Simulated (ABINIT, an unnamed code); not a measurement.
**Quasiparticle gap of KCl (Pm-3m) in ABINIT**

Aim: the G0W0 gap of KCl (Pm-3m) on LDA, step by step.

Main program and level: ABINIT 10.8.3; LDA and many-body steps on it, plane waves.

## Step 1: The starting structure

It takes space group Pm-3m (No. 221, cubic). The conventional cell has a = 3.839 Å, b = 3.839 Å, c = 3.839 Å, α = 90.00°, β = 90.00°, γ = 90.00°. Nearest to K lie 8 Cl at 3.32 Å. Nearest to Cl lie 8 K at 3.32 Å. Farther neighbours and most contacts between anions are not listed.

The cell and positions are those that the Materials Project relaxed with its own functionals (PBE, PBE+U or r2SCAN), kept fixed. This is not the form that KCl usually takes at ambient conditions.

## Step 2: Ground state

This step: ABINIT 10.8.3; DFT, LDA, plane waves, norm-conserving pseudopotentials.

The ground-state density comes first.

The input, run.abi:

```
acell 3*1.0 Angstrom
rprim 
  3.839196000000 0.000000000000 0.000000000000
  0.000000000000 3.839196000000 0.000000000000
  0.000000000000 0.000000000000 3.839196000000
ntypat 2
znucl 19 17
natom 2
typat 1 2
xred 
  0.000000000000 0.000000000000 0.000000000000
  0.500000000000 0.500000000000 0.500000000000
pp_dirpath "pseudos"
pseudos "K.upf, Cl.upf"
ecut 32
ngkpt 6 6 6
nshiftk 1
shiftk 0 0 0
kptopt 1
chksymbreak 0
nband 13
occopt 1
tolvrs 1e-10
nstep 60
prtwf 0
optforces 0
optstress 0
indata_prefix "in"
outdata_prefix "out"
tmpdata_prefix "tmp"
```

Run with:

```sh
OMP_NUM_THREADS=1 mpirun -n 4 abinit run.abi > log
```

Numbers of over 12 decimals in the logs are rounded to 6 here.

Output:

```text
.Version 10.8.3 of ABINIT. v10.8.2 released Aug 2026.

 Symmetries : space group Pm -3 m (#221); Bravais cP (primitive cubic)
================================================================================
 Values of the parameters that define the memory need of the present run
     intxc =       0    ionmov =       0      iscf =       7    lmnmax =       6
     lnmax =       6     mgfft =      40  mpssoang =       3    mqgrid =    3001
     natom =       2  nloc_mem =       1    nspden =       1   nspinor =       1
    nsppol =       1      nsym =      48    n1xccc =    2501    ntypat =       2
    occopt =       1   xclevel =       1
-    mband =          13        mffmem =           1         mkmem =           5
       mpw =        3328          nfft =       64000          nkpt =          20
================================================================================
  Rough estimation (10% accuracy) of disk space for files :
================================================================================

--------------------------------------------------------------------------------
------------- Echo of variables that govern the present computation ------------
--------------------------------------------------------------------------------
 -outvars: echo values of preprocessed input variables --------
            acell      1.8897261259E+00  1.8897261259E+00  1.8897261259E+00 Bohr

      chksymbreak           0
             ecut      3.20000000E+01 Hartree
-          fftalg         312

              ixc       -1012
              kpt      0.00000000E+00  0.00000000E+00  0.00000000E+00
                       1.66666667E-01  0.00000000E+00  0.00000000E+00
                       3.33333333E-01  0.00000000E+00  0.00000000E+00
                       5.00000000E-01  0.00000000E+00  0.00000000E+00
                       1.66666667E-01  1.66666667E-01  0.00000000E+00
                       3.33333333E-01  1.66666667E-01  0.00000000E+00
                       5.00000000E-01  1.66666667E-01  0.00000000E+00
                       3.33333333E-01  3.33333333E-01  0.00000000E+00
                       5.00000000E-01  3.33333333E-01  0.00000000E+00
   [... 9 further rows ...]
                       5.00000000E-01  5.00000000E-01  3.33333333E-01
                       5.00000000E-01  5.00000000E-01  5.00000000E-01
         kptrlatt        6    0    0      0    6    0      0    0    6
          kptrlen      4.35301739E+01
P           mkmem           5
            natom           2
            nband          13
            ngfft          40      40      40
             nkpt          20
            nstep          60
             nsym          48
           ntypat           2
              occ      2.000000  2.000000  2.000000  2.000000  2.000000  2.000000
                       2.000000  2.000000  0.000000  0.000000  0.000000  0.000000
                       0.000000
        optforces           0
        optstress           0
            prtwf           0
            rprim      3.8391960000E+00  0.0000000000E+00  0.0000000000E+00
[...]
spgroup         221

           tolvrs      1.00000000E-10

             xred      0.0000000000E+00  0.0000000000E+00  0.0000000000E+00
[...]
znucl       19.00000   17.00000

================================================================================

 chkinp: Checking input parameters for consistency.

================================================================================
== DATASET  1 ==================================================================
-   mpi_nproc: 4, omp_nthreads: 1 (-1 if OMP is not activated)

--- !DatasetInfo
iteration_state: {dtset: 1, }
dimensions: {natom: 2, nkpt: 20, mband: 13, nsppol: 1, nspinor: 1, nspden: 1, mpw: 3328, }
cutoff_energies: {ecut:  32.0, pawecutdg:  -1.0, }
electrons: {nelect:   1.60000000E+01, charge:   0.00000000E+00, occopt:   1.00000000E+00, tsmear:   1.00000000E-02, }

 Real(R)+Recip(G) space primitive vectors, cartesian coordinates (Bohr,Bohr^-1):
 R(1)=  7.2550290  0.0000000  0.0000000  G(1)=  0.1378354  0.0000000  0.0000000
 R(2)=  0.0000000  7.2550290  0.0000000  G(2)=  0.0000000  0.1378354  0.0000000
 R(3)=  0.0000000  0.0000000  7.2550290  G(3)=  0.0000000  0.0000000  0.1378354
 Unit cell volume ucvol=  3.8187168E+02 bohr^3
 Angles (23,13,12)=  9.00000000E+01  9.00000000E+01  9.00000000E+01 degrees

 getcut: wavevector=  0.0000  0.0000  0.0000  ngfft=  40  40  40
         ecut(hartree)=     32.000   => boxcut(ratio)=   2.16511

--- Pseudopotential description ------------------------------------------------
- K Generated using ONCVPSP code by D. R. Hamann
- 19.00000   9.00000  180309                  znucl, zion, pspdat
12 -1012 2 -1 2170                            pspcod,pspxc,lmax,lloc,mmax
     nproj     2     2     2
  pspatm : epsatm=    8.21740868
         --- l  ekb(1:nproj) -->
[...]
pspatm: atomic psp has been read  and splines computed

- Cl Generated using ONCVPSP code by D. R. Hamann
- 17.00000   7.00000  180309                  znucl, zion, pspdat
12 -1012 2 -1 1016                            pspcod,pspxc,lmax,lloc,mmax
     nproj     2     2     2
  pspatm : epsatm=    8.88507506
         --- l  ekb(1:nproj) -->
[...]
2   -2.920207   -0.831515
 pspatm: atomic psp has been read  and splines computed

   2.73639740E+02                                ecore*ucvol(ha*bohr**3)
--------------------------------------------------------------------------------

_setup2: Arith. and geom. avg. npw (full set) are    3301.514    3301.483

================================================================================

--- !BeginCycle
iteration_state: {dtset: 1, }
solver: {iscf: 7, nstep: 60, nline: 4, wfoptalg: 0, }
tolerances: {tolvrs: 1.00E-10, }

     iter   Etot(hartree)      deltaE(h)  residm     vres2
 ETOT  1  -46.435594694202    -4.644E+01 5.060E-02 1.031E+02
 ETOT  2  -46.459385487585    -2.379E-02 4.503E-03 4.712E+00
 ETOT  3  -46.460545037067    -1.160E-03 2.289E-03 1.244E+00
 ETOT  4  -46.460658283825    -1.132E-04 1.527E-03 7.786E-03
 ETOT  5  -46.460658688442    -4.046E-07 1.568E-03 4.558E-05
 ETOT  6  -46.460658691367    -2.925E-09 1.418E-03 5.375E-07
 ETOT  7  -46.460658691436    -6.913E-11 1.142E-03 1.012E-08
 ETOT  8  -46.460658691437    -1.428E-12 7.525E-04 1.082E-09
 ETOT  9  -46.460658691437    -2.771E-13 5.037E-04 9.001E-12

 At SCF step    9       vres2   =  9.00E-12 < tolvrs=  1.00E-10 =>converged.

--- !ResultsGS
iteration_state: {dtset: 1, }
comment   : Summary of ground state results
lattice_vectors:
- [  7.2550290,   0.0000000,   0.0000000, ]
- [  0.0000000,   7.2550290,   0.0000000, ]
- [  0.0000000,   0.0000000,   7.2550290, ]
lattice_lengths: [   7.25503,    7.25503,    7.25503, ]
lattice_angles: [ 90.000,  90.000,  90.000, ] # degrees, (23, 13, 12)
lattice_volume:   3.8187168E+02
convergence: {deltae: -2.771E-13, res2:  9.001E-12, residm:  5.037E-04, diffor:  0.000E+00, }
etotal    :  -4.64606587E+01
entropy   :   0.00000000E+00
fermie    :   2.60130862E-02
cartesian_stress_tensor: null
pressure_GPa: null
xred      :
- [  0.0000E+00,   0.0000E+00,   0.0000E+00,  K]
- [  5.0000E-01,   5.0000E-01,   5.0000E-01, Cl]
cartesian_forces: null
force_length_stats: {min: null, max: null, mean: null, }

 Integrated electronic density in atomic spheres:
 ------------------------------------------------
 Atom  Sphere_radius  Integrated_density
    1        2.00000          6.89099632
    2        2.00000          5.01833095
================================================================================

 ----iterations are completed or convergence reached----

 Mean square residual over all n,k,spin=   77.357E-07; max=  50.371E-05
 reduced coordinates (array xred) for    2 atoms
       0.000000000000      0.000000000000      0.000000000000
       0.500000000000      0.500000000000      0.500000000000
 rms dE/dt=  0.0000E+00; max dE/dt=  0.0000E+00; dE/dt below (all hartree)
    1       0.000000000000      0.000000000000      0.000000000000
    2       0.000000000000      0.000000000000      0.000000000000

 cartesian coordinates (angstrom) at end:
    1      0.000000     0.000000     0.000000
    2      1.919598     1.919598     1.919598
 length scales=  1.889726125908  1.889726125908  1.889726125908 bohr
              =  1.000000000000  1.000000000000  1.000000000000 angstroms
 prteigrs : about to open file out_EIG
 Fermi (or HOMO) energy (hartree) =   0.02601   Average Vxc (hartree)=  -0.32109
 Eigenvalues (hartree) for nkpt=  20  k points:
 kpt#   1, nband= 13, wtk=  0.00463, kpt=  0.0000  0.0000  0.0000 (reduced coord)
  -0.99284   -0.43363   -0.38930   -0.38930   -0.38930    0.01825    0.01825    0.01825
   0.18639    0.25542    0.25542    0.40877    0.40877
 prteigrs : prtvol=0 or 1, do not print more k-points.

--- !EnergyTerms
iteration_state     : {dtset: 1, }
comment             : Components of total free energy in Hartree
kinetic             :  1.58091470027538E+01
hartree             :  8.71835385461227E+00
xc                  : -1.06968220018797E+01
Ewald energy        : -3.23839233180863E+01
psp_core            :  7.16575100630617E-01
local_psp           : -3.51720662358452E+01
non_local_psp       :  6.54807690637701E+00
total_energy        : -4.64606586914374E+01
total_energy_eV     : -1.26425892889540E+03
band_energy         : -5.21785848731958E+00

== END DATASET(S) ==============================================================
================================================================================

 -outvars: echo values of variables after computation  --------
           etotal     -4.6460658691E+01
            nband          13
             nkpt          20
          spgroup         221
 [... the other variables as echoed above ...]

 Calculation completed.
```

The job ended after 8.5 s (4 MPI ranks of Arm Neoverse V1, shared host; peak memory 0.29 GiB; 34 s of CPU time).

This step gave:

| Item | Value |
| --- | --- |
| total energy | -1264.2589 eV |
| gap | 4.364 eV |
| k of the valence top | 0.5, 0.5, 0 |
| k of the conduction bottom | 0, 0, 0 |
| least direct gap | 4.575 eV |

The gap is indirect, with the least direct gap 0.21 eV higher.

(Continued in part 2 of 3.)

[Paths, hosts, dates, memory and timing lines, banners, echoed tables and standing remarks are left out of the program output.]

[Logs are printed without paths, hosts, clocks, repeated set-up lines and the standing remarks that a program may print on its own settings, such as how far it seeks lower states.]

[Runs of the session that timed out or met a known fault of the program may be left out.]

[Hosts, paths, dates, database ids (printed as entryN), source tags and the programs' standing remarks are cut or masked in the printed files.]

[G0W0 gaps are taken among the corrected bands and points alone; a level outside them can change the order at an edge.]

[Where the unnamed code stands beside ABINIT at settings called matched, ABINIT's density can come from a denser mesh and the files from another edition; pairs whose starting gaps differed by over 0.03 eV were left out, so agreement reads better than it is.]
